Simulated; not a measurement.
# InGaSe2 (model structure): what the settings do to the optical spectrum

How far do the settings move the optical read-outs of InGaSe2 (model structure)? The cell was made here by substitution or stacking, whether or not such a phase is known.

Calculated with an electronic-structure code; DFT, PBE, plane-wave PAW, default files, scalar-relativistic, independent-particle optical response without local fields.

## 1. The structure

The cell holds 4 atoms: 1 In, 2 Se and 1 Ga. Cell: a = 3.915 Å, b = 3.915 Å, c = 33.643 Å, α = 90.0°, β = 90.0°, γ = 60.0°. The Ga of the upper face replaced by In in a single layer of GaSe. Vacuum lies along c. The height across the vacuum is the one that the program set for its solve, not the one typed.

As a file:

```cif
data_structure
_symmetry_space_group_name_H-M 'P 1'
_symmetry_Int_Tables_number 1
_cell_length_a 3.9145
_cell_length_b 3.9145
_cell_length_c 33.6427
_cell_angle_alpha 90.000
_cell_angle_beta 90.000
_cell_angle_gamma 60.000
_cell_volume 446.46
loop_
_atom_site_label
_atom_site_type_symbol
_atom_site_fract_x
_atom_site_fract_y
_atom_site_fract_z
_atom_site_occupancy
In1 In 0.00000 0.00000 0.34584 1
Se2 Se 0.66667 0.66667 0.38145 1
Se3 Se 0.66667 0.66667 0.23517 1
Ga4 Ga 0.00000 0.00000 0.27075 1
```

## 2. Relaxation

The structure was built or cut out here, so it is relaxed before any spectrum is computed.

This step: DFT, PBE, plane-wave PAW, default files, scalar-relativistic, relaxation.

The input, input.yaml:

```yaml
crystal:
  lattice:
    - [3.91454262, 0.0, 0.0]
    - [1.95727131, 3.39009335, 0.0]
    - [0.0, 0.0, 20.74487116]
  atoms:
    - { symbol: In, position: [0.0, 0.0, 0.56086534] }
    - { symbol: Se, position: [0.66666667, 0.66666667, 0.61861566] }
    - { symbol: Se, position: [0.66666667, 0.66666667, 0.38138434] }
    - { symbol: Ga, position: [0.0, 0.0, 0.43908341] }
  periodic: [true, true, false]
kpoints:
  mp_grid: { grid: [8, 8, 1] }
scf:
  occupations: { method: fermi_dirac, width: 0.05 }
hamiltonian:
  xc: pbe
  pseudopotentials: { kind: paw }
output:
  forces: true
  stress: true
relax:
  f_tol: 0.02
  max_steps: 50
  cell: {}
```

The run is started by

```
> dft run input.yaml --threads 4 --pin off --max-ram 8192MiB --backend cpu --events-out ev --progress --plain --runs-dir out
```

Numbers of over 12 decimals in the logs are rounded to 6 here.

The program printed:

```text
[...]
cell:  # Å, volume = 452.9032 Å³
    - [3.942686, 0, 0]
    - [1.971343, 3.414466, 0]
    - [0, 0, 33.642666]
  atoms:
    - { symbol: In, position: [3.411175265698064e-18, 0, 0.346049] }
    - { symbol: Se, position: [0.666667, 0.666667, 0.386088] }
    - { symbol: Se, position: [0.666667, 0.666667, 0.233818] }
    - { symbol: Ga, position: [-2.4639820078885483e-18, 0, 0.267261] }
[key lines of the parts left out:]
SCF converged after 9 iterations
Free energy (F): -20321.150412 eV
Fermi energy:    -5.147546 eV
P = ½ c Tr σ = 0.0074 N/m
```

The job ended after 17 s (4 threads of Arm Neoverse V2, shared host; peak memory 0.79 GiB).

With the open boundary the program solves in a cell lengthened to 33.6 Å along the normal; volumes below are of that cell.

The steps of the relaxation:

```tsv
step	energy less that of the first step (eV)	largest force component (eV/Å)	volume (Å³)
1	0.0000	1.2675	446.46
2	-0.1360	0.5965	451.33
3	-0.1656	0.0282	451.88
4	-0.1657	0.0076	452.47
5	-0.1657	0.0020	452.90
6*	-0.1660	0.0020	452.90
```

Relaxation steps marked * repeat the geometry before them on a plane-wave basis chosen anew for their cell, so energy and pressure can jump there.

Forces are held to the 6 operations that the run works with; a distortion that breaks them can't arise in this run.

```tsv
cell as run	before	after	change
a (Å)	3.915	3.943	+0.7 %
b (Å)	3.915	3.943	+0.7 %
```

The atoms that moved most (Å, along periodic axes as changes of fractional coordinates times the final cell, across vacuum about the mean position):

```tsv
atom	dx	dy	dz	length
Se2	0.000	0.000	0.156	0.156
Ga4	0.000	0.000	-0.117	0.117
Se3	0.000	0.000	-0.045	0.045
In1	0.000	0.000	0.007	0.007
```

The relaxed structure:

```xyz
4
Lattice="3.9427 0.0000 0.0000 1.9713 3.4145 0.0000 0.0000 0.0000 33.6427" Properties=species:S:1:pos:R:3
In    0.0000    0.0000   11.6420
Se    3.9427    2.2763   12.9890
Se    3.9427    2.2763    7.8663
Ga    0.0000    0.0000    8.9914
```

The relaxation ends with a largest force component of 0.0020 eV/Å.

## 3. Spectrum

With the density converged, the vertical transitions are summed over the zone.

This step: DFT, PBE, plane-wave PAW, default files, scalar-relativistic, independent-particle optical response without local fields.

The input, input.yaml:

```yaml
crystal:
  lattice:
    - [3.9426858293, 0.0, 0.0]
    - [1.9713429146, 3.4144660873, 0.0]
    - [0.0, 0.0, 33.642666337]
  atoms:
    - { symbol: In, position: [0.0, 0.0, 0.3460487238] }
    - { symbol: Se, position: [0.6666666667, 0.6666666667, 0.3860884109] }
    - { symbol: Se, position: [0.6666666667, 0.6666666667, 0.2338183889] }
    - { symbol: Ga, position: [0.0, 0.0, 0.2672606172] }
  periodic: [true, true, false]
kpoints:
  mp_grid: { grid: [8, 8, 1] }
scf:
  occupations: { method: fixed }
hamiltonian:
  xc: pbe
  pseudopotentials: { kind: paw }
output:
  optics:
    e_range: [0, 10]
    de: 0.05
    sigma: 0.1
    nscf_kmesh: { grid: [15, 15, 1] }
    bands: { spectra_wanted_up_to: 10 }
```

The program printed:

```text
[...]
Crystal: 4 atoms, lattice volume = 452.903 Å³
Basis set: ecut = 420 eV, 8981 PW (Γ)
Bands: 35, of which v1, the nominal top of the filled ones, is band 29 counted from 1 (28 counted from 0)
[...]
k-points: 10 of 64 (time reversal used)
[...]
SCF 1 converged in 14 iterations: F = -20321.150477 eV  dr2 = 1.29e-12
[...]
SCF converged after 14 iterations
Free energy (F): -20321.150477 eV
[...]
Fermi energy:    -5.899723 eV
[...]
(head of the table of spectra)
# eps_inf(xx yy zz) = 2.920567 2.920567 2.823179
# eps_inf_bands = all
# eps_inf_summed_bands(xx yy zz) = 2.888356 2.888356 2.789268
# eps_inf_completed(xx yy zz) = 2.920567 2.920567 2.823179
# k_sum = mesh_cells
# eps2_relative_error = 0.0013
# eps_inf_relative_error = 0.0040
# f_sum_n_eff(xx yy zz) = 19.353865 19.353865 19.158550 of n_electrons = 58.000000
# f_sum_n_eff_momentum_only(xx yy zz) = 17.683147 17.683147 17.406103
# n_bands = 67
# n_bands_set_by = photon_energy
# valid_up_to_ev = 15.105404
# evaluated_top_ev = 64.800000
# all_electron_strengths = true
# band_completion = completed
# lanczos_steps = 8
# wanted_up_to_ev = 10.000000
# change_inside_cells = 0.0004 (estimated)
```

It took 87 s on 4 threads; peak memory 1.5 GiB.

Numbers from this step:

| Item | Value |
| --- | --- |
| static polarisability along x | 5.142 Å |
| onset (0.5 % absorbance, or the direct gap if higher) | 1.640 eV |
| strongest absorbance peak | 3.913 eV |
| peak absorbance | 33.45 % |
| least direct gap on the mesh | 1.480 eV |
| bands summed | 67 |
| spectra valid up to | 15.11 eV |
| program's estimate of the k-sum error in Im epsilon | 0.13 % |
| electrons in the f-sum | 19.35 |

Table of absorbance of the free sheet, E ∥ x or y by photon energy; read off at these points:

photon energy (eV), absorbance of the free sheet, E ∥ x or y (%) and a bar:
```
    1.250        0.0 
    1.500        0.1 
    1.750        0.7 #
    2.000        0.7 #
    2.250        1.9 ##
    2.500        3.6 ###
    2.750        4.1 ####
    3.000        4.3 ####
    3.250        9.2 ########
    3.500       10.8 ##########
    3.750       22.9 #####################
    3.900       33.4 ##############################
    4.000       30.2 ###########################
    4.250       19.7 ##################
    4.500       18.6 #################
    4.750       16.9 ###############
    5.000       15.2 ##############
    5.250       16.0 ##############
    5.500       13.6 ############
    5.750       15.1 ##############
    6.000       20.8 ###################
    6.250       17.6 ################
    6.500       16.7 ###############
    6.750       16.6 ###############
    7.000       12.6 ###########
    7.250       10.8 ##########
    7.500        9.1 ########
    7.750        8.9 ########
    8.000        9.0 ########
    8.250        7.0 ######
    8.500        6.0 #####
    8.750        7.7 #######
    9.000        7.6 #######
    9.250        7.8 #######
    9.500        6.2 ######
    9.750        7.5 #######
   10.000        6.5 ######
```

## 4. Settings drawn wide

Against step 3, at the same geometry, the occupations and the smearing width change.

A run with unusual but legal settings.

input.yaml: that of step 3 with these lines changed.

```diff
@@ -14,3 +14,3 @@
 scf:
-  occupations: { method: fixed }
+  occupations: { method: gaussian, width: 0.05 }
 hamiltonian:
```

The program printed:

```text
[...]
Crystal: 4 atoms, lattice volume = 452.903 Å³
Basis set: ecut = 420 eV, 8981 PW (Γ)
Bands: 35, of which v1, the nominal top of the filled ones, is band 29 counted from 1 (28 counted from 0)
[...]
k-points: 10 of 64 (time reversal used)
[...]
SCF 1 converged in 13 iterations: F = -20321.150477 eV  dr2 = 8.69e-12
[...]
SCF converged after 13 iterations
Free energy (F): -20321.150477 eV
[...]
Fermi energy:    -5.203091 eV
[...]
(head of the table of spectra)
# eps_inf(xx yy zz) = 2.920567 2.920567 2.823178
# eps_inf_bands = all
# eps_inf_summed_bands(xx yy zz) = 2.888356 2.888356 2.789268
# eps_inf_completed(xx yy zz) = 2.920567 2.920567 2.823178
# k_sum = mesh_cells
# eps2_relative_error = 0.0013
# eps_inf_relative_error = 0.0040
# f_sum_n_eff(xx yy zz) = 19.353864 19.353864 19.158549 of n_electrons = 58.000000
# f_sum_n_eff_momentum_only(xx yy zz) = 17.683146 17.683146 17.406102
# n_bands = 67
# n_bands_set_by = photon_energy
# valid_up_to_ev = 15.105400
# evaluated_top_ev = 64.800000
# all_electron_strengths = true
# band_completion = completed
# lanczos_steps = 8
# wanted_up_to_ev = 10.000000
# change_inside_cells = 0.0004 (estimated)
```

The job ended after 88 s (4 threads; peak memory 1.5 GiB).

The runs together. Table of absorbance of the free sheet by photon energy; read off at these points:

```tsv
photon energy (eV)	base run (%)	settings drawn wide (%)
1.250	0	0
1.500	0.0513	0.0513
1.750	0.707	0.707
2.000	0.666	0.666
2.250	1.88	1.88
2.500	3.56	3.56
2.750	4.11	4.11
3.000	4.27	4.27
3.250	9.22	9.22
3.500	10.8	10.8
3.750	22.9	22.9
3.900	33.4	33.4
4.000	30.2	30.2
4.250	19.7	19.7
4.500	18.6	18.6
4.750	16.9	16.9
5.000	15.2	15.2
5.250	16.0	16.0
5.500	13.6	13.6
5.750	15.1	15.1
6.000	20.8	20.8
6.250	17.6	17.6
6.500	16.7	16.7
6.750	16.6	16.6
7.000	12.6	12.6
7.250	10.8	10.8
7.500	9.06	9.06
7.750	8.87	8.87
8.000	9.03	9.03
8.250	6.99	6.99
8.500	6.01	6.01
8.750	7.67	7.67
9.000	7.60	7.60
9.250	7.75	7.75
9.500	6.25	6.25
9.750	7.54	7.54
10.000	6.47	6.47
```

The static polarisability stays at 5.14 Å, the least direct gap stays at 1.48 eV, the onset stays at 1.64 eV and the strongest peak stays at 3.91 eV, at about the same cost.

## 5. Functional LDA

Another local or semilocal functional on the same cell shows how much of the result is the choice of functional.

This step: DFT, LDA, plane-wave PAW, default files, scalar-relativistic, independent-particle optical response without local fields.

input.yaml: that of step 4 with these lines changed.

```diff
@@ -14,5 +14,5 @@
 scf:
-  occupations: { method: gaussian, width: 0.05 }
+  occupations: { method: fixed }
 hamiltonian:
-  xc: pbe
+  xc: lda
   pseudopotentials: { kind: paw }
```

The program printed:

```text
[...]
Crystal: 4 atoms, lattice volume = 452.903 Å³
Basis set: ecut = 420 eV, 8981 PW (Γ)
Bands: 35, of which v1, the nominal top of the filled ones, is band 29 counted from 1 (28 counted from 0)
[...]
k-points: 10 of 64 (time reversal used)
[...]
SCF 1 converged in 14 iterations: F = -19932.364490 eV  dr2 = 6.02e-13
[...]
SCF converged after 14 iterations
Free energy (F): -19932.364490 eV
[...]
Fermi energy:    -6.123356 eV
[...]
(head of the table of spectra)
# eps_inf(xx yy zz) = 3.049673 3.049673 2.920836
# eps_inf_bands = all
# eps_inf_summed_bands(xx yy zz) = 3.016912 3.016912 2.886431
# eps_inf_completed(xx yy zz) = 3.049673 3.049673 2.920836
# k_sum = mesh_cells
# eps2_relative_error = 0.0004
# eps_inf_relative_error = 0.0040
# f_sum_n_eff(xx yy zz) = 19.323809 19.323809 19.132244 of n_electrons = 58.000000
# f_sum_n_eff_momentum_only(xx yy zz) = 17.671887 17.671887 17.402247
# n_bands = 66
# n_bands_set_by = photon_energy
# valid_up_to_ev = 15.043221
# evaluated_top_ev = 64.650000
# all_electron_strengths = true
# band_completion = completed
# lanczos_steps = 8
# wanted_up_to_ev = 10.000000
# change_inside_cells = 0.0004 (estimated)
```

The job ended after 90 s (4 threads; peak memory 1.5 GiB).

This step gave:

- static polarisability along x: 5.487 Å
- onset (0.5 % absorbance, or the direct gap if higher): 1.463 eV
- strongest absorbance peak: 3.797 eV
- peak absorbance: 34.87 %
- least direct gap on the mesh: 1.336 eV
- bands summed: 66
- spectra valid up to: 15.04 eV
- program's estimate of the k-sum error in Im epsilon: 0.04 %
- electrons in the f-sum: 19.32

The runs together. The absorbance of the free sheet by photon energy; read off at these points:

```tsv
photon energy (eV)	base run (%)	functional LDA (%)
1.000	0	0
1.250	0	0.00352
1.500	0.0513	0.635
1.750	0.707	0.710
2.000	0.666	1.03
2.250	1.88	2.70
2.500	3.56	4.11
2.750	4.11	3.98
3.000	4.27	6.32
3.250	9.22	9.94
3.500	10.8	12.9
3.750	22.9	33.5
3.800	27.7	34.9
3.900	33.4	29.6
4.000	30.2	23.3
4.250	19.7	19.8
4.500	18.6	18.1
4.750	16.9	15.4
5.000	15.2	15.1
5.250	16.0	15.3
5.500	13.6	12.8
5.750	15.1	17.5
5.900	19.2	21.7
6.000	20.8	20.3
6.250	17.6	15.3
6.500	16.7	17.8
6.750	16.6	14.6
7.000	12.6	11.4
7.250	10.8	9.57
7.500	9.06	8.84
7.750	8.87	8.44
8.000	9.03	8.82
8.250	6.99	6.41
8.500	6.01	6.14
8.750	7.67	7.33
9.000	7.60	7.83
9.250	7.75	6.87
9.500	6.25	6.09
9.750	7.54	7.14
10.000	6.47	6.29
```

The static polarisability goes from 5.14 to 5.49 Å, the least direct gap goes from 1.48 to 1.34 eV, the onset goes from 1.64 to 1.46 eV and the strongest peak goes from 3.91 to 3.80 eV, at about the same cost.

## 6. A changed input

In this try the input is made faulty on purpose, to show what that does.

This step: DFT, PBE, plane-wave PAW, default files, scalar-relativistic, independent-particle optical response without local fields.

input.yaml: that of step 5 with these lines changed.

```diff
@@ -15,4 +15,6 @@
   occupations: { method: fixed }
+  conv_thr: 60
+  max_iter: 100
 hamiltonian:
-  xc: lda
+  xc: pbe
   pseudopotentials: { kind: paw }
```

The program printed:

```text
Error: YAML parse error: error: line 16 column 3: unknown field `conv_thr`, expected one of max_iter, algorithm, n_extra_bands, self_checks, convergence, lower_state_search, omitted_lower_state_checks, lower_solution_reach, mixing, occupations, eigensolver, initial_density, exx
  --> <input>:16:3
   |
14 | scf:
15 |   occupations: { method: fixed }
16 |   conv_thr: 60
   |   ^ unknown field `conv_thr`, expected one of max_iter, algorithm, n_extra_bands, self_checks, convergence, lower_state_search, omitted_lower_state_checks, lower_solution_reach, mixing, occupations, eigensolver, initial_density, exx
17 |   max_iter: 100
18 | hamiltonian:
   |
```

It took 0.02 s on 4 threads; peak memory 0.021 GiB.

The run ended with an error.

The program's message: “Error: YAML parse error: error: line 16 column 3: unknown field `conv_thr`, expected one of max_iter, algorithm, n_extra_bands, self_checks, convergence, lower_state_search, omitted_lower_state_checks …”

The change that led to it: scf.conv_thr = 60.

The cure is to go back to the base run's input.

(Part 1 of 2 ends here.)

[Logs are printed without paths, hosts, clocks, repeated set-up lines and the standing remarks that a program may print on its own settings, such as how far it seeks lower states.]

[Hosts, paths, dates, database ids (printed as entryN), source tags and the programs' standing remarks are cut or masked in the printed files.]
